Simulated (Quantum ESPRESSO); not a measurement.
Records of electronic-structure calculations.

### AlFe3C: energy against a fixed spin moment

Symmetry: Pm-3m, No. 221, cubic system. The conventional cell has a = 3.790 Å, b = 3.790 Å, c = 3.790 Å, α = 90.00°, β = 90.00°, γ = 90.00°. Nearest to Al lie 12 Fe at 2.68 Å. Nearest to Fe lie 2 C at 1.89 Å and 4 Al at 2.68 Å and 8 Fe at 2.68 Å. Nearest to C lie 6 Fe at 1.89 Å. Farther neighbours are not listed.

```xyz
5
Lattice="3.7898 0.0000 0.0000 0.0000 3.7898 0.0000 0.0000 0.0000 3.7898" Properties=species:S:1:pos:R:3 pbc="T T T"
Al    0.0000    0.0000    0.0000
Fe    0.0000    1.8949    1.8949
Fe    1.8949    1.8949    0.0000
Fe    1.8949    0.0000    1.8949
C     1.8949    1.8949    1.8949
```

```
method                                              : PBE; plane waves with GBRV 1.5 PBE potentials, no spin-orbit coupling (and 1 further level or step)
program                                             : Quantum ESPRESSO 7.5
settings of one run                                 : GBRV 1.5 PBE, cutoff 544.23 eV, 8×8×8 k-mesh, 41 bands, fermi-dirac occupations, smearing width 0.1 eV, collinear spin, SCF threshold 1.00e-8, starting moments 0 2.8 2.8 2.8 0 μB
cost                                                : 9 runs, 6.8 min in all on 2 MPI ranks of Arm Neoverse V1, shared host (the runs of this entry)
notes                                               : The run is spin-polarised, with a total moment of 3.24 μB a cell (absolute 3.94). All runs start parallel; opposed orders may lie lower.
moment of the free run                              : 3.24 μB a cell
energy at zero total moment                         : 143 meV a cell over the lowest
ΔE/ΔM² from the lowest point to 4.20 and to 2.52 μB : 43 and 52 meV/μB²
```

At zero total moment the site moments vanish, so the 143 meV a cell is the energy of forming them. The points show one minimum alone.

[Logs and program files are shortened in this print: banners, set-up blocks, solver, clock and traceback lines can be left out without a mark of their own.]

[Logs are printed without paths, hosts, clocks, repeated set-up lines and the standing remarks that a program may print on its own settings, such as how far it seeks lower states.]

[Hosts, paths, dates, database ids (printed as entryN), source tags and the programs' standing remarks are cut or masked in the printed files.]

[Where a cell is said to come from a database of computed structures, the database is the Materials Project.]
